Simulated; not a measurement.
## Preparing Sc2Si2O7 (C2/m) as a host crystal

Aim: the runs on the perfect crystal Sc2Si2O7 (C2/m) that a defect calculation needs first.

Main program and level: unnamed code; plane-wave PAW DFT, PBEsol; relaxation of the defect-free supercell in its symmetry, in the first sound run; inputs show where later runs differ.

## 1. Set-up

The cell holds 44 atoms: 8 Sc, 8 Si and 28 O. Cell: a = 9.701 Å, b = 7.119 Å, c = 10.679 Å, α = 62.3°, β = 50.9°, γ = 77.1°.

## 2. Defect free supercell relaxed in its symmetry

This cell, the one that will hold the defects, is built from the relaxed host. Its coarser k-points can move the atoms a little, so it is relaxed from the symmetric sites, as the reference for the test of stability.

Contents of pristine.symmetric/input.yaml:

```yaml
crystal:
  lattice:
    - [-1.028474967, 8.4892219032, 4.5811432051]
    - [5.4509315024, 0.0, 4.5796669836]
    - [6.4794064694, 8.4892219032, -0.0014762215]
  atoms:
    - { symbol: Sc, position: [0.3452242233, 0.6547757767, 0.3452242233] }
    - { symbol: Sc, position: [0.3452242233, 0.6547757767, 0.8452242233] }
    - { symbol: Sc, position: [0.8452242233, 0.1547757767, 0.3452242233] }
    - { symbol: Sc, position: [0.8452242233, 0.1547757767, 0.8452242233] }
    - { symbol: Sc, position: [0.1547757767, 0.8452242233, 0.1547757767] }
    - { symbol: Sc, position: [0.1547757767, 0.8452242233, 0.6547757767] }
    - { symbol: Sc, position: [0.6547757767, 0.3452242233, 0.1547757767] }
    - { symbol: Sc, position: [0.6547757767, 0.3452242233, 0.6547757767] }
    - { symbol: Si, position: [0.0905907419, 0.3166889756, 0.4094092581] }
    - { symbol: Si, position: [0.0905907419, 0.3166889756, 0.9094092581] }
    - { symbol: Si, position: [0.5905907419, 0.8166889756, 0.4094092581] }
    - { symbol: Si, position: [0.5905907419, 0.8166889756, 0.9094092581] }
    - { symbol: Si, position: [0.4094092581, 0.1833110244, 0.0905907419] }
    - { symbol: Si, position: [0.4094092581, 0.1833110244, 0.5905907419] }
    - { symbol: Si, position: [0.9094092581, 0.6833110244, 0.0905907419] }
    - { symbol: Si, position: [0.9094092581, 0.6833110244, 0.5905907419] }
    - { symbol: O, position: [0.4328715412, 0.3552683751, 0.4083088129] }
    - { symbol: O, position: [0.4328715412, 0.3552683751, 0.9083088129] }
    - { symbol: O, position: [0.9328715412, 0.8552683751, 0.4083088129] }
    - { symbol: O, position: [0.9328715412, 0.8552683751, 0.9083088129] }
    - { symbol: O, position: [0.4083088129, 0.8035512708, 0.4328715412] }
    - { symbol: O, position: [0.4083088129, 0.8035512708, 0.9328715412] }
    - { symbol: O, position: [0.9083088129, 0.3035512708, 0.4328715412] }
    - { symbol: O, position: [0.9083088129, 0.3035512708, 0.9328715412] }
    - { symbol: O, position: [0.0671284588, 0.1447316249, 0.0916911871] }
    - { symbol: O, position: [0.0671284588, 0.1447316249, 0.5916911871] }
    - { symbol: O, position: [0.5671284588, 0.6447316249, 0.0916911871] }
    - { symbol: O, position: [0.5671284588, 0.6447316249, 0.5916911871] }
    - { symbol: O, position: [0.0916911871, 0.6964487292, 0.0671284588] }
    - { symbol: O, position: [0.0916911871, 0.6964487292, 0.5671284588] }
    - { symbol: O, position: [0.5916911871, 0.1964487292, 0.0671284588] }
    - { symbol: O, position: [0.5916911871, 0.1964487292, 0.5671284588] }
    - { symbol: O, position: [0.25, 0.25, 0.25] }
    - { symbol: O, position: [0.25, 0.25, 0.75] }
    - { symbol: O, position: [0.75, 0.75, 0.25] }
    - { symbol: O, position: [0.75, 0.75, 0.75] }
    - { symbol: O, position: [0.3377401409, 0.9408309031, 0.1622598591] }
    - { symbol: O, position: [0.3377401409, 0.9408309031, 0.6622598591] }
    - { symbol: O, position: [0.8377401409, 0.4408309031, 0.1622598591] }
    - { symbol: O, position: [0.8377401409, 0.4408309031, 0.6622598591] }
    - { symbol: O, position: [0.1622598591, 0.5591690969, 0.3377401409] }
    - { symbol: O, position: [0.1622598591, 0.5591690969, 0.8377401409] }
    - { symbol: O, position: [0.6622598591, 0.0591690969, 0.3377401409] }
    - { symbol: O, position: [0.6622598591, 0.0591690969, 0.8377401409] }
basis:
  ecutwfc: 420
  xc_grid: 2
hamiltonian:
  xc: pbesol
kpoints:
  mp_grid: { grid: [1, 1, 1] }
scf:
  occupations: { method: fermi_dirac, width: 0.01 }
  max_iter: 100
  lower_state_search: "off"
output:
  forces: true
relax:
  f_tol: 0.015
  max_steps: 60
  escape_saddle: false
checkpoint:
  write: "../pristine.symmetric.run"
  compress: false
  write_wavefunctions: false
  write_every: 100000
```

Run with:

```
$ dft run input.yaml --threads 4 --pin off --max-ram 9420MiB --backend cpu --events-out ev --progress --plain --runs-dir out
```

Numbers of over 12 decimals in the logs are rounded to 6 here.

Log:

```text
[... repeated set-up lines and file paths are left out, and long positions are rounded to six places ...]
Engine: dft, aarch64-unknown-linux-gnu
Pseudopotentials: kind: paw
Pseudopotential: Sc, paw, valence charge 11, recommended cutoff 420 eV (normal), Sc.paw
Pseudopotential: Si, paw, valence charge 4, recommended cutoff 420 eV (normal), Si.paw
Pseudopotential: O, paw, valence charge 6, recommended cutoff 420 eV (normal), O.paw
Functional definition: PBEsol
  exchange = pbesol_x
  correlation = pbesol_c
Crystal: 44 atoms, lattice volume = 503.947 Å³
Basis set: ecut = 420 eV, 9853 PW (Γ), exchange–correlation on 144×96×144 points (8 copies of the dense FFT grid, shifted against one another)
Bands: 188, of which v1, the nominal top of the filled ones, is band 144 counted from 1 (143 counted from 0)
Symmetry: 16 space group operations
Space group: C2/m (ITA 12), of the structure as read, at distance tolerance 8.0e-5 Å
k-points: 1
Non-local potential: Sc, projectors of the file, l = 0: 3, l = 1: 2, l = 2: 3, l = 3: 1
Non-local potential: Si, projectors of the file, l = 0: 2, l = 1: 2, l = 2: 2
Non-local potential: O, projectors of the file, l = 0: 2, l = 1: 2, l = 2: 1
PAW form: soft (Blöchl's): semilocal exchange-correlation on the pseudo side does not see the compensation charge
PAW frozen core: Sc, regenerated for the run's functional, and the local potential with it (the file was generated under x = pbe(κ = 0.804, μ = 0.219515), c = pbe(β = 0.066725))
PAW frozen core: Si, regenerated for the run's functional, and the local potential with it (the file was generated under x = pbe(κ = 0.804, μ = 0.219515), c = pbe(β = 0.066725))
PAW frozen core: O, regenerated for the run's functional, and the local potential with it (the file was generated under x = pbe(κ = 0.804, μ = 0.219515), c = pbe(β = 0.066725))
PAW one-centre angular grid: Sc, 590 points (default); XC on 64 Gauss nodes
PAW one-centre angular grid: Si, 110 points (default); XC on 64 Gauss nodes
PAW one-centre angular grid: O, 110 points (default); XC on 64 Gauss nodes
Initial density: superposition of atomic densities (neutral atoms: chi_scale 0, normalization atom), corrected by the library's trained network
Initial wavefunctions: pseudopotential atomic-orbital guess
Functional: x = pbesol(κ = 0.804, μ = 0.123457), c = pbesol(β = 0.046)
SCF iter   1: F=—  HF=-37637.599217 eV  |F-HF|=—  |Δ(HF+E_count)|=         —  Δρ=1.39e-2  dr2=7.51e-1  ethr=1.77e-3  ⟨swp⟩=6.0  Hψ=785  notcnv=0
preconditioner: auto → Resta (q_TF=auto, 2.485 Å⁻¹)  ε∞=4.0  [insulator: Δε(μ)=4.250 eV  Ē_g=15.863 eV  σ=0.010 eV  W_gap=1.00  n_scr=134 (ndim 8)  ℏωp=27.3 eV  f_vac=0.049  D(μ)=0.00/eV (n_scr^D=0)  ε∞_Penn≈4.0]
SCF iter   2: F=—  HF=-37637.393335 eV  |F-HF|=—  |Δ(HF+E_count)|=   2.06e-1  Δρ=2.87e-3  dr2=2.59e-2  ethr=2.61e-4  ⟨swp⟩=2.0  Hψ=319  notcnv=0  defer=39
SCF iter   3: F=—  HF=-37637.388858 eV  |F-HF|=—  |Δ(HF+E_count)|=   4.48e-3  Δρ=1.18e-3  dr2=4.59e-3  ethr=9.00e-6  ⟨swp⟩=3.0  Hψ=285  notcnv=0  defer=39
SCF iter   4: F=—  HF=-37637.389322 eV  |F-HF|=—  |Δ(HF+E_count)|=   4.64e-4  Δρ=4.49e-4  dr2=7.63e-4  ethr=1.59e-6  ⟨swp⟩=3.0  Hψ=298  notcnv=0  defer=39
SCF iter   5: F=—  HF=-37637.389384 eV  |F-HF|=—  |Δ(HF+E_count)|=   6.23e-5  Δρ=1.26e-4  dr2=6.65e-5  ethr=2.65e-7  ⟨swp⟩=2.0  Hψ=261  notcnv=0  defer=39
SCF iter   6: F=-37637.389417 eV  HF=-37637.389413 eV  |F-HF|=4.34e-6  |Δ(HF+E_count)|=   2.85e-5  Δρ=3.17e-5  dr2=4.20e-6  ethr=1.95e-9  ⟨swp⟩=3.0  Hψ=593  notcnv=0
SCF 1 converged in 6 iterations: F = -37637.389417 eV  dr2 = 4.20e-6
  greatest PAW one-centre occupation: 0.998 electrons in one spin orbital (limit 2), on the Sc atom at site 7 (counted from 0), in its partial waves of l = 0
relax step   1: F+E_penalty+E_count = -37637.38941722 eV  Δ(F+E_penalty+E_count) = +0.000e0 eV  max|allowed force component| = 5.827e-2 eV/Å  Δτ_max = 0.0000 Å  (6 SCF iters, dr2 threshold 5.63e-6 eV, accepted)
[... the SCF cycles and remarks between the steps are left out from here to the last step ...]
relax step   2: F+E_penalty+E_count = -37637.39244828 eV  Δ(F+E_penalty+E_count) = -3.031e-3 eV  max|allowed force component| = 2.894e-2 eV/Å  Δτ_max = 0.0061 Å  (5 SCF iters, accepted)
relax step   3: F+E_penalty+E_count = -37637.39314607 eV  Δ(F+E_penalty+E_count) = -6.978e-4 eV  max|allowed force component| = 1.517e-2 eV/Å  Δτ_max = 0.0025 Å  (5 SCF iters, accepted)
SCF iter   1: F=—  HF=-37637.393026 eV  |F-HF|=—  |Δ(HF+E_count)|=         —  Δρ=1.22e-4  dr2=8.27e-5  ethr=9.90e-8  ⟨swp⟩=2.0  Hψ=337  notcnv=0  defer=39
SCF iter   2: F=—  HF=-37637.393195 eV  |F-HF|=—  |Δ(HF+E_count)|=   1.69e-4  Δρ=5.47e-5  dr2=1.54e-5  ethr=2.87e-8  ⟨swp⟩=3.0  Hψ=333  notcnv=0  defer=39
SCF iter   3: F=—  HF=-37637.393191 eV  |F-HF|=—  |Δ(HF+E_count)|=   4.50e-6  Δρ=2.44e-5  dr2=2.94e-6  ethr=5.35e-9  ⟨swp⟩=2.0  Hψ=233  notcnv=0  defer=39
SCF iter   4: F=—  HF=-37637.393190 eV  |F-HF|=—  |Δ(HF+E_count)|=   7.74e-7  Δρ=5.08e-6  dr2=1.63e-7  ethr=1.02e-9  ⟨swp⟩=2.0  Hψ=229  notcnv=0  defer=39
SCF iter   5: F=-37637.393190 eV  HF=-37637.393190 eV  |F-HF|=9.16e-9  |Δ(HF+E_count)|=   2.21e-9  Δρ=2.27e-6  dr2=2.32e-8  ethr=3.47e-11  ⟨swp⟩=4.0  Hψ=541  notcnv=0
SCF 4 converged in 5 iterations: F = -37637.393190 eV  dr2 = 2.32e-8
relax step   4: F+E_penalty+E_count = -37637.39318979 eV  Δ(F+E_penalty+E_count) = -4.373e-5 eV  max|allowed force component| = 9.088e-3 eV/Å  Δτ_max = 0.0010 Å  (5 SCF iters, accepted)
SCF converged after 5 iterations
Free energy (F): -37637.393190 eV
Harris-Foulkes:  -37637.393190 eV  (|F-HF|=9.16e-9)
Internal energy: -37637.393190 eV  (E = F + TS)
E sigma→0 (E₀):  -37637.393190 eV
Fermi energy:    8.350237 eV
--- Per-component energies (eV) ---
  E_band       = -1635.506389
  E_kinetic    = 7422.665920
  E_local      = -18036.030539  (includes V_loc(G=0)·N_el)
  E_nonlocal   = 2177.697656
  E_hartree    = 6405.424800
  E_xc         = -3337.221526
  E_vxc        = -4065.009305  (∫ρ·V_xc dr)
  E_paw        = -15717.636550  (= ΣΔE_a)
  E_vpaw       = -1945.747920  (= ΣTr[D̂ρ^β])
  E_aug_tail   = 0.070893  (compensation charges beyond the density's cutoff)
  E_ewald      = -16554.636590
  E_core_change = 2.272747  (= ΣΔE_core)
  E_smearing   = -0.000000  (= −TS)
  E_closure    = 0.000000  (closes the sum)
  Σ components = -37637.393190   (vs F -37637.393190, Δ=0.00e0)
--- Forces (eV/Å), atoms counted from 1 ---
  atom   1  Sc    -0.00000000    -0.00338592     0.00000000
  atom   2  Sc    -0.00000000    -0.00338592     0.00000000
  atom   3  Sc    -0.00000000    -0.00338592     0.00000000
  atom   4  Sc    -0.00000000    -0.00338592     0.00000000
  atom   5  Sc     0.00000000     0.00338592     0.00000000
  atom   6  Sc     0.00000000     0.00338592     0.00000000
  atom   7  Sc     0.00000000     0.00338592     0.00000000
  atom   8  Sc     0.00000000     0.00338592     0.00000000
  atom   9  Si     0.00447030    -0.00000000     0.00308559
  atom  10  Si     0.00447030    -0.00000000     0.00308559
  atom  11  Si     0.00447030    -0.00000000     0.00308559
  atom  12  Si     0.00447030    -0.00000000     0.00308559
  atom  13  Si    -0.00447030     0.00000000    -0.00308559
  atom  14  Si    -0.00447030     0.00000000    -0.00308559
  atom  15  Si    -0.00447030     0.00000000    -0.00308559
  atom  16  Si    -0.00447030     0.00000000    -0.00308559
  atom  17  O      0.00023480     0.00908850    -0.00415453
  atom  18  O      0.00023480     0.00908850    -0.00415453
  atom  19  O      0.00023480     0.00908850    -0.00415453
  atom  20  O      0.00023480     0.00908850    -0.00415453
  atom  21  O     -0.00023480     0.00908850     0.00415453
  atom  22  O     -0.00023480     0.00908850     0.00415453
  atom  23  O     -0.00023480     0.00908850     0.00415453
  atom  24  O     -0.00023480     0.00908850     0.00415453
  atom  25  O     -0.00023480    -0.00908850     0.00415453
  atom  26  O     -0.00023480    -0.00908850     0.00415453
  atom  27  O     -0.00023480    -0.00908850     0.00415453
  atom  28  O     -0.00023480    -0.00908850     0.00415453
  atom  29  O      0.00023480    -0.00908850    -0.00415453
  atom  30  O      0.00023480    -0.00908850    -0.00415453
  atom  31  O      0.00023480    -0.00908850    -0.00415453
  atom  32  O      0.00023480    -0.00908850    -0.00415453
  atom  33  O      0.00000000     0.00000000     0.00000000
  atom  34  O      0.00000000     0.00000000    -0.00000000
  atom  35  O     -0.00000000     0.00000000    -0.00000000
  atom  36  O     -0.00000000     0.00000000     0.00000000
  atom  37  O      0.00170711    -0.00000000     0.00527762
  atom  38  O      0.00170711    -0.00000000     0.00527762
  atom  39  O      0.00170711    -0.00000000     0.00527762
  atom  40  O      0.00170711    -0.00000000     0.00527762
  atom  41  O     -0.00170711     0.00000000    -0.00527762
  atom  42  O     -0.00170711     0.00000000    -0.00527762
  atom  43  O     -0.00170711     0.00000000    -0.00527762
  atom  44  O     -0.00170711     0.00000000    -0.00527762
  max |Σ_I F_I| component: 2.17e-18 eV/Å
--- Relaxed structure (4 steps of the walk, 4 accepted, 0 SCFs on fresh bases) ---
  F+E_penalty+E_count = -37637.39318979 eV   max|allowed force component| = 9.088e-3 eV/Å
  atoms:
    - { symbol: Sc, position: [0.345063, 0.654937, 0.345063] }
    - { symbol: Sc, position: [0.345063, 0.654937, 0.845063] }
    - { symbol: Sc, position: [0.845063, 0.154937, 0.345063] }
    - { symbol: Sc, position: [0.845063, 0.154937, 0.845063] }
    - { symbol: Sc, position: [0.154937, 0.845063, 0.154937] }
    - { symbol: Sc, position: [0.154937, 0.845063, 0.654937] }
    - { symbol: Sc, position: [0.654937, 0.345063, 0.154937] }
    - { symbol: Sc, position: [0.654937, 0.345063, 0.654937] }
    - { symbol: Si, position: [0.090525, 0.316483, 0.409475] }
    - { symbol: Si, position: [0.090525, 0.316483, 0.909475] }
    - { symbol: Si, position: [0.590525, 0.816483, 0.409475] }
    - { symbol: Si, position: [0.590525, 0.816483, 0.909475] }
    - { symbol: Si, position: [0.409475, 0.183517, 0.090525] }
    - { symbol: Si, position: [0.409475, 0.183517, 0.590525] }
    - { symbol: Si, position: [0.909475, 0.683517, 0.090525] }
    - { symbol: Si, position: [0.909475, 0.683517, 0.590525] }
    - { symbol: O, position: [0.432320, 0.355343, 0.408535] }
    - { symbol: O, position: [0.432320, 0.355343, 0.908535] }
    - { symbol: O, position: [0.932320, 0.855343, 0.408535] }
    - { symbol: O, position: [0.932320, 0.855343, 0.908535] }
    - { symbol: O, position: [0.408535, 0.803801, 0.432320] }
    - { symbol: O, position: [0.408535, 0.803801, 0.932320] }
    - { symbol: O, position: [0.908535, 0.303801, 0.432320] }
    - { symbol: O, position: [0.908535, 0.303801, 0.932320] }
    - { symbol: O, position: [0.067680, 0.144657, 0.091465] }
    - { symbol: O, position: [0.067680, 0.144657, 0.591465] }
    - { symbol: O, position: [0.567680, 0.644657, 0.091465] }
    - { symbol: O, position: [0.567680, 0.644657, 0.591465] }
    - { symbol: O, position: [0.091465, 0.696199, 0.067680] }
    - { symbol: O, position: [0.091465, 0.696199, 0.567680] }
    - { symbol: O, position: [0.591465, 0.196199, 0.067680] }
    - { symbol: O, position: [0.591465, 0.196199, 0.567680] }
    - { symbol: O, position: [0.25, 0.250000, 0.250000] }
    - { symbol: O, position: [0.25, 0.250000, 0.75] }
    - { symbol: O, position: [0.75, 0.750000, 0.250000] }
    - { symbol: O, position: [0.750000, 0.75, 0.75] }
    - { symbol: O, position: [0.338651, 0.940821, 0.161349] }
    - { symbol: O, position: [0.338651, 0.940821, 0.661349] }
    - { symbol: O, position: [0.838651, 0.440821, 0.161349] }
    - { symbol: O, position: [0.838651, 0.440821, 0.661349] }
    - { symbol: O, position: [0.161349, 0.559179, 0.338651] }
    - { symbol: O, position: [0.161349, 0.559179, 0.838651] }
    - { symbol: O, position: [0.661349, 0.059179, 0.338651] }
    - { symbol: O, position: [0.661349, 0.059179, 0.838651] }
```

Wall time 6.1 s (4 threads of Arm Neoverse V2, shared host); peak memory 0.66 GiB.

Relaxation path:

```
step  energy less that of the first step (eV)  largest force component (eV/Å)
   1                                   0.0000                          0.0583
   2                                  -0.0030                          0.0289
   3                                  -0.0037                          0.0152
   4                                  -0.0038                          0.0091
```

Forces are held to the 16 operations that the run works with; a distortion that breaks them can't arise in this run.

(Continued in part 2 of 2.)

[Logs are printed without paths, hosts, clocks, repeated set-up lines and the standing remarks that a program may print on its own settings, such as how far it seeks lower states.]

[Hosts, paths, dates, database ids (printed as entryN), source tags and the programs' standing remarks are cut or masked in the printed files.]

[Runs of the host that timed out are not shown.]

[For some hosts the program warned that the k-mesh of the response run may be too coarse for force constants and the static dielectric constant; such warnings are not always shown.]
